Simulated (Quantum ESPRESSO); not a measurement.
Records of electronic-structure calculations.

## Ag (Silver): electron-phonon coupling

It takes space group Fm-3m (No. 225, cubic). The conventional cell has a = 4.002 Å, b = 4.002 Å, c = 4.002 Å, α = 90.00°, β = 90.00°, γ = 90.00°. Nearest to Ag lie 12 Ag at 2.83 Å.

```
CELL_PARAMETERS angstrom
0.00000 2.00089 2.00089
2.00089 0.00000 2.00089
2.00089 2.00089 0.00000
ATOMIC_POSITIONS crystal
Ag 0.00000 0.00000 0.00000
```

- method: DFT LDA, scalar-relativistic, plane waves, PseudoDojo norm-conserving pseudopotentials
- program: Quantum ESPRESSO 7.5
- settings of one run: cutoff 86 Ry, 16×16×16 k-mesh, Marzari-Vanderbilt occupations, smearing width 0.02 Ry, response threshold 1.00e-18, electron phonon on, 4×4×4 q-mesh
- notes: These are harmonic frequencies at zero temperature: anharmonic shifts and linewidths and thermal expansion are left out. In a metal the frequencies hang on the k mesh and the smearing, most of all near Kohn anomalies.
- space group after relaxation: Fm-3m
- volume per atom: 16.0 Å³
- q mesh: 4×4×4
- lowest mode on the q mesh (acoustic ones at the zone centre apart): 56.5 cm⁻¹
- zero-point energy per atom: 22.6 meV
- heat capacity at 300 K: 24.2 J/(mol atoms K)
- vibrational entropy at 300 K: 40.3 J/(mol atoms K)
- coupling constant for broadenings of 0.01 to 0.04 Ry: 0.12 to 0.13
- logarithmic mean frequency over the same range: 148 to 149 K
- imaginary modes on the q mesh: none

λ is about 0.13 and holds within 15 % over the middle broadenings, a weak coupling. Ag (Silver) is dynamically stable on the 4×4×4 mesh; its spectrum reaches 189 cm⁻¹.

Wall times in the study that this comes from, which may hold more runs than are used here (LDA, Ag, 1 atom), on shared hosts:

| program | run | k-mesh | cutoff | q-mesh | hardware | runs | wall time |
| --- | --- | --- | --- | --- | --- | --- | --- |
| Quantum ESPRESSO's pw.x | SCF | 8×8×8 | 86 Ry | – | 4 MPI ranks of Arm Neoverse V1 | 1 | 3.1 s |
| Quantum ESPRESSO's pw.x | cell relaxation | 16×16×16 | 103 Ry | – | 4 MPI ranks of Arm Neoverse V1 | 1 | 78 s |
| Quantum ESPRESSO's pw.x | SCF | 16×16×16 | 86 Ry | – | 4 MPI ranks of Arm Neoverse V1 | 2 | 8.8 to 9.2 s each |
| Quantum ESPRESSO's pw.x | SCF | 32×32×32 | 86 Ry | – | 4 MPI ranks of Arm Neoverse V1 | 1 | 47 s |
| Quantum ESPRESSO's ph.x | phonons by linear response | 16×16×16 | 86 Ry | 4×4×4 | 4 MPI ranks of Arm Neoverse V1 | 1 | 52 min |
| Quantum ESPRESSO's q2r.x | real-space force constants | 16×16×16 | 86 Ry | 4×4×4 | 1 thread of Arm Neoverse V1 | 1 | 0.47 s |
| Quantum ESPRESSO's matdyn.x | phonon dispersion | 16×16×16 | 86 Ry | 4×4×4 | 1 thread of Arm Neoverse V1 | 1 | 0.46 s |
| Quantum ESPRESSO's matdyn.x | phonon density of states, Eliashberg function | 16×16×16 | 86 Ry | 4×4×4 | 1 thread of Arm Neoverse V1 | 1 | 27 s |

Each time is that of one step. Some steps read the files of earlier runs, which need not all be listed here.

[Host names and launcher messages were left out of these logs when they were recorded.]

[Logs are printed without paths, hosts, clocks, repeated set-up lines and the standing remarks that a program may print on its own settings, such as how far it seeks lower states.]

[Hosts, paths, dates, database ids (printed as entryN), source tags and the programs' standing remarks are cut or masked in the printed files.]
